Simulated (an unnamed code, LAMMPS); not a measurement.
## Neighbourhoods of single atoms in ionic liquid triethylsulfonium BF4- with Li salt at 350 K (168 atoms)

Density of this cell: 1.24 g/cm³. The cell holds 168 atoms: 36 C, 6 S, 90 H, 7 B, 28 F and 1 Li. Cell: a = 12.118 Å, b = 12.118 Å, c = 12.118 Å, α = 90.0°, β = 90.0°, γ = 90.0°. 6 triethylsulfonium, 7 BF4-, 1 Li+ placed at random, at 1.24 g/cm³; overlaps pushed apart, then 10 ps at 700 K with stiff harmonic cages for PF6 and BF4 with UFF radii; Joung-Cheatham ions (J. Phys. Chem. B 112, 9020 (2008)); MMFF94 bonds, angles, torsions, charges and radii (Halgren, J. Comput. Chem. 17, 490 (1996)) in harmonic and 12-6 forms; charges of ions scaled by 0.8. Snapshot after 30 ps at 350 K and fixed volume.

Method: Kohn-Sham DFT, PBE+D4, PAW (set soft_2), plane waves (unnamed code; cutoff 420 eV, Γ point, fixed occupations), at the geometry as built.

The whole cell was solved; only parts of it are printed.

The surroundings of C23, which bears the longest force, nearest first, numbered as they follow in the input and with coordinates relative to it.

| atom | x | y | z | distance (Å) | bonds | Löwdin charge (e) | Fx | Fy | Fz (eV/Å) |
| --- | --- | --- | --- | --- | --- | --- | --- | --- | --- |
| C23 | 0.00 | 0.00 | 0.00 | 0.00 | 4 | -0.44 | -1.18 | 1.19 | -4.35 |
| H31 | -0.97 | -0.29 | 0.37 | 1.08 | 1 | 0.21 | -0.46 | 0.09 | 0.81 |
| H32 | 0.01 | 1.05 | -0.42 | 1.13 | 1 | 0.20 | -0.84 | -0.99 | 0.38 |
| H30 | 0.10 | -0.64 | -0.95 | 1.15 | 1 | 0.21 | 0.17 | 0.76 | 1.16 |
| C24 | 1.18 | -0.11 | 0.80 | 1.43 | 4 | -0.34 | 2.49 | 0.28 | -0.59 |
| H33 | 1.51 | -1.15 | 0.82 | 2.06 | 1 | 0.23 | 0.39 | -0.51 | 0.37 |
| H34 | 2.04 | 0.56 | 0.38 | 2.14 | 1 | 0.19 | -1.10 | -1.23 | 0.57 |
| S25 | 0.94 | 0.40 | 2.46 | 2.67 | 3 | 0.82 | 1.79 | 0.08 | 1.05 |
| F159 | 1.50 | 0.76 | -2.52 | 3.03 | 1 | -0.38 | 0.79 | -0.15 | 1.32 |
| H35 | 0.59 | 2.49 | 1.81 | 3.14 | 1 | 0.23 | -0.01 | 0.73 | -0.48 |
| F140 | -2.47 | 1.58 | -1.52 | 3.30 | 1 | -0.35 | 1.19 | 0.34 | -1.39 |
| C26 | 1.46 | 2.13 | 2.35 | 3.49 | 4 | -0.33 | -0.51 | 0.26 | -0.33 |
| H88 | -3.04 | -0.98 | 1.59 | 3.57 | 1 | 0.18 | 0.33 | 1.00 | 1.60 |
| H85 | -0.95 | -1.83 | 2.94 | 3.60 | 1 | 0.22 | 0.49 | -0.44 | -1.17 |
| H36 | 2.41 | 2.18 | 1.81 | 3.72 | 1 | 0.19 | -0.35 | -0.24 | -0.60 |
| F165 | 1.20 | -3.54 | 0.35 | 3.75 | 1 | -0.38 | 0.38 | 1.44 | 2.30 |
| F166 | 0.46 | -3.47 | -1.71 | 3.89 | 1 | -0.40 | -0.07 | -0.14 | -1.15 |
| B138 | -3.53 | 0.73 | -1.58 | 3.94 | 4 | 0.89 | -2.75 | 0.47 | 2.22 |
| H123 | -1.08 | -0.06 | -3.79 | 3.94 | 1 | 0.23 | 0.37 | -0.72 | 1.29 |
| H41 | 2.46 | -1.37 | 2.77 | 3.95 | 1 | 0.22 | 0.04 | 0.53 | -0.29 |
| B158 | 2.81 | 1.31 | -2.47 | 3.97 | 4 | 0.87 | 0.16 | 2.01 | -3.30 |
| H55 | 0.02 | 3.41 | -2.03 | 3.97 | 1 | 0.21 | 0.48 | -0.09 | -0.84 |
| F142 | -3.33 | -0.52 | -2.13 | 3.98 | 1 | -0.36 | 0.52 | -0.19 | 0.02 |
| C28 | 2.48 | -0.32 | 3.15 | 4.02 | 4 | -0.34 | -0.21 | -1.75 | -1.09 |
| H87 | -2.59 | 0.13 | 3.09 | 4.03 | 1 | 0.24 | 0.36 | 0.28 | -0.55 |
| F139 | -3.98 | 0.72 | -0.20 | 4.05 | 1 | -0.43 | 0.45 | -1.34 | 0.95 |
| H122 | 0.57 | -2.04 | -3.49 | 4.08 | 1 | 0.24 | -0.61 | 0.02 | 0.66 |
| H128 | -1.69 | -2.34 | -2.90 | 4.09 | 1 | 0.22 | -0.41 | -0.02 | -1.54 |
| C73 | -2.96 | -0.84 | 2.74 | 4.12 | 4 | -0.46 | 0.90 | -1.03 | -2.44 |
| H15 | 3.93 | -1.21 | 0.36 | 4.13 | 1 | 0.20 | 0.66 | -0.56 | 0.22 |
| C72 | -1.97 | -1.95 | 3.25 | 4.27 | 4 | -0.35 | -2.57 | 0.91 | -1.46 |
| F160 | 2.91 | 2.61 | -1.82 | 4.32 | 1 | -0.40 | -0.31 | -1.75 | 0.92 |
| F147 | -1.97 | 2.72 | 2.75 | 4.34 | 1 | -0.39 | 0.28 | 1.28 | -1.41 |
| H54 | -1.48 | 4.10 | -0.14 | 4.36 | 1 | 0.22 | 0.15 | 0.40 | 0.54 |
| H40 | 3.43 | 0.10 | 2.80 | 4.43 | 1 | 0.20 | -0.35 | 0.57 | -0.26 |
| B163 | 0.85 | -4.35 | -0.67 | 4.48 | 4 | 0.88 | 0.22 | 0.51 | -0.34 |
| F162 | 3.91 | 0.43 | -2.19 | 4.50 | 1 | -0.38 | -0.74 | 0.40 | 0.75 |
| H53 | -2.27 | 3.68 | -1.63 | 4.62 | 1 | 0.20 | 0.48 | -0.18 | -0.12 |
| H82 | -0.09 | -4.15 | 2.32 | 4.75 | 1 | 0.21 | 1.23 | 1.22 | -1.27 |
| C45 | -1.55 | 4.39 | -1.18 | 4.80 | 4 | -0.45 | -1.32 | 1.28 | -1.51 |
| H8 | -2.57 | -4.05 | -0.53 | 4.83 | 1 | 0.23 | 0.81 | 0.06 | -0.24 |
| C46 | -0.24 | 4.47 | -1.90 | 4.86 | 4 | -0.35 | -0.09 | -1.92 | 0.32 |
| C27 | 1.65 | 2.79 | 3.67 | 4.90 | 4 | -0.47 | -0.18 | 0.04 | -0.76 |
| C114 | -1.27 | -0.25 | -4.82 | 4.99 | 4 | -0.32 | 1.29 | 0.76 | -1.42 |
| H84 | -1.91 | -1.79 | 4.27 | 5.01 | 1 | 0.21 | 0.03 | -0.23 | 2.66 |
| H57 | -1.13 | 3.04 | -3.89 | 5.06 | 1 | 0.20 | 0.79 | 0.92 | -0.25 |

The column of bonds counts only the pairs H-C within 1.34 Å, C-C within 1.85 Å, C-S within 2.21 Å, F-B within 1.72 Å, F-Li within 2.16 Å; other neighbours, such as metal atoms beside each other in a compound, aren't counted, and periodic images can show an atom twice.

The surroundings of Li168, the only Li atom, nearest first, numbered as they follow in the input and with coordinates relative to it.

| atom | x | y | z | distance (Å) | bonds | Löwdin charge (e) | Fx | Fy | Fz (eV/Å) |
| --- | --- | --- | --- | --- | --- | --- | --- | --- | --- |
| Li168 | 0.00 | 0.00 | 0.00 | 0.00 | 3 | 0.81 | 0.08 | 0.19 | -0.42 |
| F141 | 1.62 | 0.04 | 0.98 | 1.89 | 2 | -0.41 | 0.47 | 0.23 | -1.14 |
| F152 | 0.73 | -1.47 | -1.01 | 1.93 | 2 | -0.40 | -0.64 | 1.34 | 1.38 |
| F155 | -0.47 | 2.04 | -0.48 | 2.15 | 2 | -0.42 | -0.81 | -0.89 | 0.92 |
| F162 | -1.83 | -0.83 | 0.88 | 2.20 | 1 | -0.38 | -0.74 | 0.40 | 0.75 |
| F157 | 1.33 | 1.19 | -1.33 | 2.23 | 1 | -0.36 | 0.64 | 1.57 | -1.66 |
| B153 | 0.50 | 2.33 | -1.51 | 2.82 | 4 | 0.88 | -3.66 | -0.22 | 0.90 |
| H104 | -0.12 | 1.85 | 2.21 | 2.88 | 1 | 0.21 | 0.47 | -0.08 | -0.03 |
| F161 | -2.74 | 0.45 | -0.80 | 2.89 | 1 | -0.41 | 0.09 | -0.58 | 0.41 |
| B158 | -2.93 | 0.05 | 0.60 | 2.99 | 4 | 0.87 | 0.16 | 2.01 | -3.30 |
| B148 | 0.26 | -2.26 | -2.09 | 3.09 | 4 | 0.89 | 0.72 | 1.28 | 0.67 |
| B138 | 2.85 | -0.53 | 1.49 | 3.26 | 4 | 0.89 | -2.75 | 0.47 | 2.22 |
| F150 | -1.14 | -2.25 | -2.08 | 3.27 | 1 | -0.36 | 0.74 | -0.51 | -0.53 |
| F160 | -2.82 | 1.35 | 1.25 | 3.37 | 1 | -0.40 | -0.31 | -1.75 | 0.92 |
| H105 | 1.58 | 2.33 | 1.87 | 3.38 | 1 | 0.22 | -0.19 | -0.10 | 0.20 |
| H14 | -0.57 | -3.26 | 1.46 | 3.62 | 1 | 0.23 | 0.70 | -0.15 | -0.18 |
| C93 | 0.70 | 2.52 | 2.52 | 3.63 | 4 | -0.44 | -0.37 | 0.28 | -0.67 |
| F142 | 3.06 | -1.78 | 0.95 | 3.66 | 1 | -0.36 | 0.52 | -0.19 | 0.02 |
| F154 | -0.35 | 2.47 | -2.71 | 3.69 | 1 | -0.40 | 1.77 | -0.81 | 0.22 |
| F151 | 0.90 | -1.65 | -3.20 | 3.71 | 1 | -0.39 | -0.77 | -0.71 | -0.83 |
| F139 | 2.40 | -0.54 | 2.87 | 3.78 | 1 | -0.43 | 0.45 | -1.34 | 0.95 |
| H127 | 3.15 | -1.67 | -1.51 | 3.87 | 1 | 0.22 | -1.74 | -0.40 | 1.11 |
| F156 | 0.78 | 3.65 | -1.15 | 3.90 | 1 | -0.37 | 2.28 | 0.51 | -0.48 |
| F149 | 0.92 | -3.45 | -1.75 | 3.97 | 1 | -0.39 | -0.28 | -1.93 | -0.79 |
| H125 | 3.58 | 0.02 | -1.83 | 4.02 | 1 | 0.23 | 0.07 | -0.56 | -0.19 |
| H103 | 0.29 | 3.52 | 2.21 | 4.17 | 1 | 0.16 | 0.43 | -0.31 | 0.60 |
| F140 | 3.92 | 0.32 | 1.56 | 4.23 | 1 | -0.35 | 1.19 | 0.34 | -1.39 |
| F159 | -4.24 | -0.50 | 0.56 | 4.30 | 1 | -0.38 | 0.79 | -0.15 | 1.32 |
| C115 | 3.76 | -1.05 | -2.08 | 4.42 | 4 | -0.45 | 0.46 | 0.60 | 0.61 |
| H97 | 0.66 | 0.33 | -4.43 | 4.49 | 1 | 0.25 | 0.38 | 0.28 | 0.24 |
| H15 | -1.80 | -2.48 | 3.44 | 4.60 | 1 | 0.20 | 0.66 | -0.56 | 0.22 |
| H101 | 1.44 | 1.35 | 4.20 | 4.64 | 1 | 0.24 | 0.50 | -0.37 | -0.07 |
| C4 | -0.90 | -3.97 | 2.22 | 4.64 | 4 | -0.32 | -0.97 | -0.75 | 1.10 |
| H18 | 0.25 | -4.63 | 0.22 | 4.64 | 1 | 0.21 | 0.51 | -0.73 | -0.02 |
| H11 | 1.97 | -3.96 | 1.62 | 4.71 | 1 | 0.22 | -0.49 | -0.84 | 0.49 |
| H61 | 3.27 | 3.34 | -0.71 | 4.73 | 1 | 0.20 | -0.26 | -0.40 | 0.31 |
| C92 | 1.04 | 2.33 | 4.00 | 4.74 | 4 | -0.31 | -1.82 | -0.55 | -1.76 |
| H63 | -4.20 | 2.29 | -0.63 | 4.82 | 1 | 0.24 | -0.26 | -1.18 | 0.22 |
| H126 | 3.52 | -1.27 | -3.07 | 4.84 | 1 | 0.21 | -0.53 | 0.19 | -2.05 |
| H22 | -0.96 | 4.73 | 0.48 | 4.85 | 1 | 0.19 | -0.43 | 0.19 | -0.99 |
| H16 | -0.14 | -2.90 | 3.95 | 4.90 | 1 | 0.21 | 0.83 | 0.56 | 0.08 |
| H53 | 4.12 | 2.42 | 1.45 | 4.99 | 1 | 0.20 | 0.48 | -0.18 | -0.12 |
| C5 | -1.06 | -3.31 | 3.59 | 5.00 | 4 | -0.46 | -1.47 | 0.03 | -0.48 |
| H60 | 3.50 | 2.65 | -2.41 | 5.00 | 1 | 0.22 | -0.04 | 0.28 | 0.83 |
| H129 | 3.30 | -3.68 | -1.11 | 5.07 | 1 | 0.23 | 0.26 | 0.71 | 0.19 |
| H62 | -3.46 | 3.75 | -0.11 | 5.11 | 1 | 0.24 | 0.20 | 0.61 | 1.30 |

The column of bonds counts only the pairs H-C within 1.34 Å, C-C within 1.85 Å, C-S within 2.21 Å, F-B within 1.72 Å, F-Li within 2.16 Å; other neighbours, such as metal atoms beside each other in a compound, aren't counted, and periodic images can show an atom twice.

Local excerpt of 46 atoms (numbers count through the whole input) about H57, picked at random; x, y, z are measured from there.

| atom | x | y | z | distance (Å) | bonds | Löwdin charge (e) | Fx | Fy | Fz (eV/Å) |
| --- | --- | --- | --- | --- | --- | --- | --- | --- | --- |
| H57 | 0.00 | 0.00 | 0.00 | 0.00 | 1 | 0.20 | 0.79 | 0.92 | -0.25 |
| C48 | 0.06 | 1.00 | -0.52 | 1.13 | 4 | -0.36 | -1.96 | -0.94 | 1.52 |
| H58 | 0.45 | 0.93 | -1.48 | 1.80 | 1 | 0.25 | 1.44 | -0.48 | -2.09 |
| C49 | -1.33 | 1.48 | -0.76 | 2.13 | 4 | -0.45 | -0.65 | -0.48 | -0.83 |
| H55 | 1.15 | 0.37 | 1.86 | 2.22 | 1 | 0.21 | 0.48 | -0.09 | -0.84 |
| S47 | 0.98 | 2.25 | 0.36 | 2.48 | 3 | 0.78 | 1.51 | -2.28 | 1.58 |
| H60 | -1.76 | 0.87 | -1.60 | 2.53 | 1 | 0.22 | -0.04 | 0.28 | 0.83 |
| H61 | -1.99 | 1.57 | 0.10 | 2.53 | 1 | 0.20 | -0.26 | -0.40 | 0.31 |
| C46 | 0.88 | 1.43 | 1.99 | 2.60 | 4 | -0.35 | -0.09 | -1.92 | 0.32 |
| H53 | -1.14 | 0.65 | 2.26 | 2.61 | 1 | 0.20 | 0.48 | -0.18 | -0.12 |
| H125 | -1.67 | -1.76 | -1.02 | 2.63 | 1 | 0.23 | 0.07 | -0.56 | -0.19 |
| H63 | 2.67 | 0.51 | 0.18 | 2.72 | 1 | 0.24 | -0.26 | -1.18 | 0.22 |
| H59 | -1.24 | 2.47 | -1.14 | 2.99 | 1 | 0.18 | -0.25 | 1.18 | -0.70 |
| C45 | -0.43 | 1.35 | 2.70 | 3.05 | 4 | -0.45 | -1.32 | 1.28 | -1.51 |
| F140 | -1.34 | -1.46 | 2.37 | 3.09 | 1 | -0.35 | 1.19 | 0.34 | -1.39 |
| C50 | 2.67 | 1.56 | 0.05 | 3.09 | 4 | -0.33 | -0.38 | 1.32 | -1.63 |
| H123 | 0.05 | -3.10 | 0.10 | 3.10 | 1 | 0.23 | 0.37 | -0.72 | 1.29 |
| H124 | 0.66 | -2.73 | -1.44 | 3.15 | 1 | 0.22 | 0.09 | -0.22 | -0.40 |
| F144 | -0.55 | -0.38 | -3.34 | 3.41 | 1 | -0.45 | -0.88 | -1.37 | 1.43 |
| C114 | -0.14 | -3.29 | -0.93 | 3.42 | 4 | -0.32 | 1.29 | 0.76 | -1.42 |
| C115 | -1.50 | -2.82 | -1.27 | 3.44 | 4 | -0.45 | 0.46 | 0.60 | 0.61 |
| H52 | -0.87 | 2.32 | 2.46 | 3.49 | 1 | 0.17 | -0.45 | 0.22 | 1.27 |
| H56 | 1.72 | 1.80 | 2.53 | 3.54 | 1 | 0.24 | 0.65 | 1.05 | 0.87 |
| H64 | 2.73 | 1.34 | -2.12 | 3.71 | 1 | 0.20 | 0.29 | -0.71 | -0.57 |
| F159 | 2.62 | -2.28 | 1.37 | 3.73 | 1 | -0.38 | 0.79 | -0.15 | 1.32 |
| C51 | 3.06 | 2.00 | -1.34 | 3.89 | 4 | -0.44 | 1.58 | 0.81 | 0.53 |
| H54 | -0.35 | 1.06 | 3.74 | 3.91 | 1 | 0.22 | 0.15 | 0.40 | 0.54 |
| H62 | 3.40 | 1.98 | 0.70 | 4.00 | 1 | 0.24 | 0.20 | 0.61 | 1.30 |
| F157 | -3.92 | -0.59 | -0.52 | 4.00 | 1 | -0.36 | 0.64 | 1.57 | -1.66 |
| B138 | -2.40 | -2.31 | 2.30 | 4.05 | 4 | 0.89 | -2.75 | 0.47 | 2.22 |
| H127 | -2.11 | -3.45 | -0.70 | 4.10 | 1 | 0.22 | -1.74 | -0.40 | 1.11 |
| H32 | 1.13 | -1.99 | 3.47 | 4.15 | 1 | 0.20 | -0.84 | -0.99 | 0.38 |
| H126 | -1.74 | -3.05 | -2.26 | 4.18 | 1 | 0.21 | -0.53 | 0.19 | -2.05 |
| H66 | 2.63 | 2.95 | -1.59 | 4.26 | 1 | 0.18 | -0.38 | 0.71 | -0.14 |
| F145 | 0.45 | 1.27 | -4.11 | 4.32 | 1 | -0.38 | 0.40 | 2.15 | -1.92 |
| F161 | 4.12 | -1.32 | 0.01 | 4.33 | 1 | -0.41 | 0.09 | -0.58 | 0.41 |
| F141 | -3.63 | -1.74 | 1.79 | 4.41 | 2 | -0.41 | 0.47 | 0.23 | -1.14 |
| H38 | 2.00 | -0.52 | -3.90 | 4.41 | 1 | 0.23 | -1.21 | 0.40 | 0.86 |
| H132 | -0.40 | 4.40 | 0.70 | 4.47 | 1 | 0.21 | 1.17 | 0.02 | 0.58 |
| B143 | -0.74 | 0.59 | -4.41 | 4.51 | 4 | 0.88 | 1.33 | -3.52 | 2.40 |
| B158 | 3.93 | -1.73 | 1.41 | 4.52 | 4 | 0.87 | 0.16 | 2.01 | -3.30 |
| F142 | -2.20 | -3.56 | 1.76 | 4.54 | 1 | -0.36 | 0.52 | -0.19 | 0.02 |
| F160 | 4.04 | -0.42 | 2.06 | 4.55 | 1 | -0.40 | -0.31 | -1.75 | 0.92 |
| H130 | -0.63 | 4.42 | -1.01 | 4.58 | 1 | 0.18 | -0.27 | -0.24 | -0.62 |
| H105 | -3.68 | 0.55 | 2.68 | 4.59 | 1 | 0.22 | -0.19 | -0.10 | 0.20 |
| F146 | -1.87 | 1.27 | -4.15 | 4.73 | 1 | -0.35 | -1.30 | 1.52 | -0.56 |

The column of bonds counts only the pairs H-C within 1.34 Å, C-C within 1.85 Å, C-S within 2.21 Å, F-B within 1.72 Å, F-Li within 2.16 Å; other neighbours, such as metal atoms beside each other in a compound, aren't counted, and periodic images can show an atom twice.

Neighbours are counted within 1.34 Å (H-C), 1.85 Å (C-C), 2.21 Å (C-S), 1.72 Å (F-B), 2.16 Å (F-Li).

Length of the force by element and coordination:

| element | coordination | atoms | mean length of the force (eV/Å) | spread | least | most |
| --- | --- | --- | --- | --- | --- | --- |
| B | all | 7 | 2.83 | 1.33 | 0.647 | 4.46 |
| C | all | 36 | 2.02 | 0.917 | 0.278 | 4.66 |
| F | all | 28 | 1.55 | 0.671 | 0.418 | 2.91 |
| F | 1 | 25 | 1.54 | 0.701 | 0.418 | 2.91 |
| F | 2 | 3 | 1.60 | 0.321 | 1.25 | 2.03 |
| H | all | 90 | 1.08 | 0.594 | 0.289 | 3.32 |
| Li | all | 1 | 0.469 | 0 | 0.469 | 0.469 |
| S | all | 6 | 2.62 | 0.372 | 2.08 | 3.16 |

Löwdin charges by element and coordination (they lack the spilled electrons, 0.033 e an atom on average):

| element | coordination | atoms | mean charge (e) | spread | least | most |
| --- | --- | --- | --- | --- | --- | --- |
| B | all | 7 | 0.880 | 0.0043 | 0.874 | 0.886 |
| C | all | 36 | -0.395 | 0.0585 | -0.467 | -0.313 |
| F | all | 28 | -0.391 | 0.0235 | -0.451 | -0.349 |
| F | 1 | 25 | -0.388 | 0.0236 | -0.451 | -0.349 |
| F | 2 | 3 | -0.411 | 0.0064 | -0.419 | -0.404 |
| H | all | 90 | 0.213 | 0.0231 | 0.159 | 0.26 |
| Li | all | 1 | 0.814 | 0 | 0.814 | 0.814 |
| S | all | 6 | 0.764 | 0.0342 | 0.720 | 0.819 |

The force components of 1.0 eV/Å r.m.s. hold both thermal displacement and the mismatch between the potential that made the cell and DFT, above all in bond lengths inside molecules. The network of contacts between molecules at the start is that of the classical potential that made the cell, and needn't be the one that DFT or experiment would give. The density was typed from a rule of thumb and may lie off the real one at this temperature. Only the Γ point is sampled, in a cell whose shortest periodic width is 12 Å. The Löwdin charges lack the electrons that the projection spills, 0.033 e an atom on average.

Run time: 8 s on 8 threads of AMD EPYC 9R45 (Zen 5), shared host (unnamed code, SCF and DOS, PBE+D4, LiB7H90C36S6F28, 168 atoms, k-mesh 1×1×1, cutoff 420 eV).

[Hosts, paths, dates, database ids (printed as entryN), source tags and the programs' standing remarks are cut or masked in the printed files.]

[The MMFF94 radii named for the starting cell were scaled by 0.96; in molecules described by MMFF94, hydrogen bound to N, O or S took a small fixed 12-6 site in their place.]
